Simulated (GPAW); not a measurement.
## How Te2Pt (Moncheite) absorbs and reflects light

Aim: the dielectric function of Te2Pt (Moncheite), and the optical constants that follow from it. The cell comes from an older database entry, whose edges can differ from later determinations, mostly by under a per cent.

Method: DFT, PBE, plane-wave PAW (GPAW data sets), scalar-relativistic, RPA, optical limit, in GPAW 26.7.0.

Most raw output is cut from this account.

The database entry behind the starting cell differs from later determinations by our own check (about 0.4 % short, ideal inner coordinate), so it need not match the best structure at ambient conditions.

**1. Starting point**

It takes space group P-3m1 (No. 164, trigonal). The conventional cell has a = 4.010 Å, b = 4.010 Å, c = 5.201 Å, α = 90.00°, β = 90.00°, γ = 120.00°. Nearest to Pt lie 6 Te at 2.66 Å. Te has 3 Pt at 2.66 Å nearest. Farther neighbours and most contacts between anions are not listed.

**2. Ground state**

The self-consistent density comes first; it also tells whether there is a gap, which decides the occupations and the need for a Drude term.

This step: DFT, PBE, plane-wave PAW (GPAW data sets), scalar-relativistic, ground state (GPAW 26.7.0).

The input, gs.py:

```python
from ase import Atoms
from ase.dft.bandgap import bandgap
from gpaw import GPAW, PW, FermiDirac

atoms = Atoms(['Pt', 'Te', 'Te'],
              cell=[[4.010000000014, 0.000000000000, 0.000000000000],
                    [-2.005000000007, 3.472761869188, 0.000000000000],
                    [0.000000000000, 0.000000000000, 5.201000000000]],
              scaled_positions=[[0.000000000000, 0.000000000000, 0.000000000000],
                                [0.666666666667, 0.333333333333, 0.750000000000],
                                [0.333333333333, 0.666666666667, 0.250000000000]],
              pbc=[True, True, True])
atoms.calc = GPAW(mode=PW(450), xc='PBE', kpts={'size': (7, 7, 5), 'gamma': True},
                  occupations=FermiDirac(0.05), maxiter=150, txt='gs.txt')
print('energy (eV)', atoms.get_potential_energy())
print('Fermi level (eV)', atoms.calc.get_fermi_level())
print('valence electrons', atoms.calc.get_number_of_electrons())
print('gap (eV)', bandgap(atoms.calc, output=None)[0])
print('direct gap (eV)', bandgap(atoms.calc, direct=True, output=None)[0])
atoms.calc.write('gs.gpw')
```

Launch:

```console
OMP_NUM_THREADS=1 python gs.py
```

Elapsed: 13 s, on 1 thread of Arm Neoverse V2, shared host; peak memory 0.16 GiB.

Numbers from this step:

| Property | Result |
| --- | --- |
| energy | -13.89 eV |
| Fermi energy | 8.956 eV |
| electrons | 28 |

There are states at the Fermi level within the smearing, so the occupations stay smeared and the carriers get a Drude term.

**3. Bands for the response**

At the fixed density, many empty bands are solved on the mesh of the response, since the spectrum sums over them.

This step: DFT, PBE, plane-wave PAW (GPAW data sets), scalar-relativistic, bands at fixed density (GPAW 26.7.0).

The input, nscf.py:

```python
from ase.dft.bandgap import bandgap
from gpaw import GPAW, FermiDirac

calc = GPAW('gs.gpw').fixed_density(kpts={'size': (12, 12, 8), 'gamma': True}, nbands=56, convergence={'bands': 50},
                                    occupations=FermiDirac(0.05), txt='nscf.txt')
print('gap (eV)', bandgap(calc, output=None)[0])
print('direct gap (eV)', bandgap(calc, direct=True, output=None)[0])
print('top band over the Fermi level (eV)', min(calc.get_eigenvalues(kpt=k)[49] for k in range(len(calc.get_ibz_k_points()))) - calc.get_fermi_level())
calc.write('full.gpw', mode='all')
```

Launch:

```console
OMP_NUM_THREADS=1 python nscf.py
```

It took 3.7 min on 1 thread; peak memory 0.38 GiB.

**4. Dielectric function, RPA**

Local fields let the induced charge screen the field inside the cell, which as a rule lowers ε, most along directions where the density is uneven.

This step: DFT, PBE, plane-wave PAW (GPAW data sets), scalar-relativistic, RPA, optical limit (GPAW 26.7.0).

The input, df.py:

```python
from gpaw.response.df import DielectricFunction

df = DielectricFunction('full.gpw', frequencies={'type': 'nonlinear', 'domega0': 0.03, 'omega2': 8},
                        ecut=50,
                        eta=0.1,
                        nbands=50,
                        rate=0.1,
                        txt='df.txt')
for direction in ['x', 'z']:
    df.get_dielectric_function(xc='RPA', direction=direction, filename=f'df_{direction}.csv')
```

Launch:

```console
OMP_NUM_THREADS=1 python df.py
```

Run time: 33 s. Hardware: 1 thread; peak memory 0.32 GiB.

Read-outs, printed or worked out from the files:

```
centre of weight of the strongest loss peak in the window : 20.84 eV
```

Some rows of df_x.csv (energy; Re and Im without local fields; Re and Im with them):

```text
0.000000, 1700.399812, -0.000000, 1698.565125, -0.000000
0.555532, 7.410705, 49.222590, 5.098012, 48.375960
1.143969, 4.781893, 38.853139, 3.355492, 37.276631
1.768324, 2.676288, 30.048155, 2.292812, 28.175560
2.431988, -10.905441, 15.956415, -10.553807, 15.703342
3.138794, -5.158359, 9.035743, -5.062846, 8.892735
3.893091, -0.716522, 6.514505, -0.793637, 6.337611
4.699832, -0.399338, 6.708090, -0.473772, 6.550832
5.564682, 0.273497, 6.767312, 0.161942, 6.537612
6.494155, -1.571457, 6.441658, -1.833972, 6.321103
7.495775, -2.519125, 4.504920, -2.617819, 4.240173
8.578281, -1.479214, 2.861609, -1.550025, 2.538505
9.751884, -0.731479, 3.276055, -0.713567, 2.717872
11.028587, -1.740126, 2.436562, -1.476515, 2.304146
12.422601, -1.137043, 1.720867, -0.939440, 1.447275
13.950874, -0.949886, 1.203980, -0.601036, 1.161151
15.633783, -0.620404, 0.784945, -0.456412, 0.877946
17.496047, -0.375066, 0.525079, -0.251894, 0.606132
19.567954, -0.046276, 0.356879, -0.005551, 0.387575
21.887015, 0.134514, 0.283802, 0.188939, 0.314750
24.500258, 0.287210, 0.180813, 0.324487, 0.212555
```

The Im ε has structure finer than the step of the table below, so its rows give means over 1 eV, whole bins alone (the curve runs from 0.305 to 25.0 eV). Peaks (eV: height): E ∥ x 0.7: 66.9; E ∥ z 0.7: 36.3, 1.1: 21.8, 2.2: 26.3.

Sum at mesh points, not converged in k. Im ε against photon energy; means over each step:

| photon energy (eV) | E ∥ x | E ∥ z |
| --- | --- | --- |
| 1 | 43.4 | 23.2 |
| 2 | 25.6 | 20.8 |
| 3 | 10.6 | 12.5 |
| 4 | 7.06 | 6.57 |
| 5 | 6.52 | 6.16 |
| 6 | 6.69 | 4.64 |
| 7 | 5.64 | 3.04 |
| 8 | 3.42 | 2.95 |
| 9 | 2.73 | 3.14 |
| 10 | 2.88 | 2.92 |
| 11 | 2.31 | 2.45 |
| 12 | 1.70 | 1.83 |
| 13 | 1.36 | 1.53 |
| 14 | 1.17 | 1.24 |
| 15 | 1.03 | 1.17 |
| 16 | 0.838 | 0.978 |
| 17 | 0.652 | 0.811 |
| 18 | 0.545 | 0.631 |
| 19 | 0.431 | 0.524 |
| 20 | 0.381 | 0.425 |
| 21 | 0.350 | 0.375 |
| 22 | 0.314 | 0.334 |
| 23 | 0.271 | 0.325 |
| 24 | 0.235 | 0.319 |

Values under 1 per cm are given as 1; sum at mesh points, not converged in k. The absorption coefficient by photon energy:

| photon energy (eV) | E ∥ x (1/cm) | E ∥ z (1/cm) |
| --- | --- | --- |
| 0.492 | 2.8e5 | 2.7e5 |
| 1.010 | 4.2e5 | 2.6e5 |
| 1.486 | 5.8e5 | 2.8e5 |
| 1.985 | 8.5e5 | 5.9e5 |
| 2.508 | 8.8e5 | 7.9e5 |
| 3.018 | 8.9e5 | 8.6e5 |
| 3.510 | 8.5e5 | 9.0e5 |
| 3.980 | 7.3e5 | 7.0e5 |
| 4.516 | 8.9e5 | 9.1e5 |
| 4.981 | 9.6e5 | 1.0e6 |
| 5.515 | 9.7e5 | 1.0e6 |
| 6.021 | 1.2e6 | 1.1e6 |
| 6.494 | 1.4e6 | 1.2e6 |
| 6.985 | 1.5e6 | 1.0e6 |
| 7.496 | 1.5e6 | 8.5e5 |
| 8.026 | 1.4e6 | 9.4e5 |
| 8.516 | 1.4e6 | 1.1e6 |
| 9.023 | 1.3e6 | 1.1e6 |
| 9.483 | 1.4e6 | 1.4e6 |
| 10.026 | 1.5e6 | 1.4e6 |
| 10.519 | 1.5e6 | 1.3e6 |
| 11.029 | 1.6e6 | 1.4e6 |
| 11.479 | 1.5e6 | 1.5e6 |
| 12.023 | 1.6e6 | 1.4e6 |
| 12.504 | 1.5e6 | 1.3e6 |
| 13.000 | 1.5e6 | 1.4e6 |
| 13.512 | 1.4e6 | 1.3e6 |
| 14.040 | 1.4e6 | 1.2e6 |
| 14.493 | 1.4e6 | 1.3e6 |
| 14.960 | 1.4e6 | 1.3e6 |
| 15.536 | 1.4e6 | 1.2e6 |
| 16.031 | 1.4e6 | 1.3e6 |
| 16.541 | 1.3e6 | 1.3e6 |
| 16.959 | 1.3e6 | 1.2e6 |
| 17.496 | 1.2e6 | 1.2e6 |
| 18.049 | 1.2e6 | 1.1e6 |
| 18.504 | 1.0e6 | 1.0e6 |
| 18.969 | 9.7e5 | 9.9e5 |
| 19.447 | 9.1e5 | 8.9e5 |
| 20.061 | 8.2e5 | 7.7e5 |
| 20.438 | 7.9e5 | 7.5e5 |
| 20.953 | 7.4e5 | 7.1e5 |
| 21.482 | 7.3e5 | 6.5e5 |
| 22.024 | 6.6e5 | 6.2e5 |
| 22.440 | 6.3e5 | 5.8e5 |
| 23.009 | 5.7e5 | 5.8e5 |
| 23.446 | 5.2e5 | 5.5e5 |
| 24.042 | 4.9e5 | 5.9e5 |
| 24.500 | 4.4e5 | 5.2e5 |

Sum at mesh points, not converged in k. Table of reflectivity at normal incidence by photon energy; read off at these points:

| photon energy (eV) | E ∥ x (%) | E ∥ z (%) |
| --- | --- | --- |
| 0.8 | 70.3 | 63.7 |
| 1.0 | 62.4 | 47.8 |
| 2.0 | 63.4 | 52.9 |
| 2.4 | 66.5 | 58.7 |
| 2.9 | 63.1 | 57.2 |
| 3.0 | 59.0 | 53.6 |
| 4.0 | 34.9 | 34.6 |
| 4.3 | 41.5 | 34.5 |
| 5.0 | 37.2 | 40.5 |
| 6.0 | 39.2 | 37.5 |
| 7.0 | 43.4 | 34.3 |
| 7.8 | 47.6 | 22.7 |
| 8.0 | 44.7 | 21.5 |
| 9.0 | 32.7 | 21.6 |
| 10.0 | 32.1 | 28.9 |
| 11.0 | 39.9 | 29.1 |
| 12.0 | 39.7 | 30.8 |
| 13.0 | 35.2 | 28.3 |
| 14.0 | 31.6 | 24.3 |
| 15.0 | 32.7 | 23.5 |
| 16.0 | 31.1 | 22.7 |
| 17.0 | 32.4 | 24.2 |
| 18.0 | 28.5 | 22.5 |
| 19.0 | 24.5 | 19.6 |
| 20.0 | 18.4 | 14.5 |
| 21.0 | 15.4 | 11.9 |
| 22.0 | 12.7 | 8.15 |
| 23.0 | 10.7 | 6.18 |
| 24.0 | 7.99 | 5.11 |

Sum at mesh points, not converged in k. The loss function −Im 1/ε at q → 0 by energy loss; read off at these points:

| energy loss (eV) | E ∥ x | E ∥ z |
| --- | --- | --- |
| 1.0 | 0.0278 | 0.0562 |
| 2.0 | 0.0318 | 0.0375 |
| 3.0 | 0.0741 | 0.0790 |
| 4.0 | 0.155 | 0.184 |
| 5.0 | 0.154 | 0.157 |
| 6.0 | 0.141 | 0.203 |
| 7.0 | 0.144 | 0.291 |
| 8.0 | 0.223 | 0.343 |
| 9.0 | 0.330 | 0.329 |
| 10.0 | 0.297 | 0.320 |
| 11.0 | 0.306 | 0.384 |
| 12.0 | 0.389 | 0.467 |
| 13.0 | 0.526 | 0.569 |
| 14.0 | 0.690 | 0.781 |
| 15.0 | 0.738 | 0.753 |
| 16.0 | 0.894 | 0.973 |
| 17.0 | 1.25 | 1.20 |
| 18.0 | 1.58 | 1.53 |
| 19.0 | 2.24 | 1.91 |
| 19.7 | 2.66 | 2.22 |
| 19.8 | 2.63 | 2.26 |
| 20.0 | 2.51 | 2.17 |
| 21.0 | 2.52 | 2.07 |
| 22.0 | 2.31 | 1.61 |
| 23.0 | 2.06 | 1.31 |
| 24.0 | 1.55 | 1.14 |

The Im ε, E ∥ x has structure finer than the step of the table below, so its rows give means over 1 eV, whole bins alone (the curve runs from 0.305 to 25.0 eV). Peaks (eV: height): without local fields 0.7: 68.9; with local fields 0.7: 66.9.

Sum at mesh points, not converged in k. The Im ε, E ∥ x by photon energy; means over each step:

| photon energy (eV) | without local fields | with local fields |
| --- | --- | --- |
| 1 | 44.9 | 43.4 |
| 2 | 26.8 | 25.6 |
| 3 | 10.9 | 10.6 |
| 4 | 7.23 | 7.06 |
| 5 | 6.68 | 6.52 |
| 6 | 6.89 | 6.69 |
| 7 | 5.98 | 5.64 |
| 8 | 3.77 | 3.42 |
| 9 | 3.16 | 2.73 |
| 10 | 3.35 | 2.88 |
| 11 | 2.53 | 2.31 |
| 12 | 1.93 | 1.70 |
| 13 | 1.58 | 1.36 |
| 14 | 1.20 | 1.17 |
| 15 | 0.941 | 1.03 |
| 16 | 0.753 | 0.838 |
| 17 | 0.599 | 0.652 |
| 18 | 0.471 | 0.545 |
| 19 | 0.387 | 0.431 |
| 20 | 0.360 | 0.381 |
| 21 | 0.320 | 0.350 |
| 22 | 0.281 | 0.314 |
| 23 | 0.233 | 0.271 |
| 24 | 0.203 | 0.235 |

Optical constants at common wavelengths, from n + ik = √ε:

| wavelength (nm) | n x | k x | R (%) x | 1/α x | n z | k z | R (%) z | 1/α z |
| --- | --- | --- | --- | --- | --- | --- | --- | --- |
| 1550 | 5.27 | 5.616 | 70.3 | 22 nm | 3.81 | 4.341 | 63.7 | 28 nm |
| 1064 | 4.46 | 4.111 | 61.8 | 21 nm | 3.62 | 2.942 | 51.7 | 29 nm |
| 633 | 3.79 | 4.126 | 62.1 | 12 nm | 4.19 | 2.854 | 52.2 | 18 nm |
| 532 | 2.53 | 4.115 | 65.6 | 10 nm | 3.15 | 3.658 | 58.8 | 12 nm |
| 405 | 1.60 | 2.831 | 56.7 | 11 nm | 1.93 | 2.731 | 51.9 | 12 nm |
| 308 | 1.85 | 1.774 | 34.3 | 14 nm | 1.59 | 1.703 | 33.8 | 14 nm |
| 193 | 1.64 | 2.067 | 41.7 | 7.4 nm | 1.31 | 1.769 | 38.1 | 8.7 nm |

A polished face would reflect 60 % of daylight and look light grey (CIE x = 0.312, y = 0.336 under D65).

**5. Results**

```
centre of weight of the strongest loss peak in the window, first axis : 20.8 eV
```

At this level (PBE, RPA) Te2Pt is a metal. The mesh is too coarse to trust the carriers' weight, the reflectivity or the colour to better than tens of per cent. A polished face would reflect 60 % of daylight and look light grey (CIE x = 0.312, y = 0.336 under D65). The carriers' damping of 0.1 eV is typed, not computed; it shapes the response at the lowest energies. Spin-orbit coupling is left out although heavy atoms are present. In this version of GPAW the matrix elements of the optical limit are incomplete, which can lower ε − 1 by up to a tenth where first-row anions or d states rule, and shift it by more in d metals. GPAW's carrier term has the form −ωp²/(ω + i·rate)², which damps like twice the rate and fails at low energy, so the curves leave the lowest energies out. The sum runs over mesh points 0.15 Å⁻¹ apart with no interpolation, so peaks are partly noise of the mesh, and the Drude plasma energy, a sum over the Fermi surface, isn't converged.

[Machine, clock and banner lines and Python warnings are left out of the logs.]

[Logs are printed without paths, hosts, clocks, repeated set-up lines and the standing remarks that a program may print on its own settings, such as how far it seeks lower states.]

[Hosts, paths, dates, database ids (printed as entryN), source tags and the programs' standing remarks are cut or masked in the printed files.]
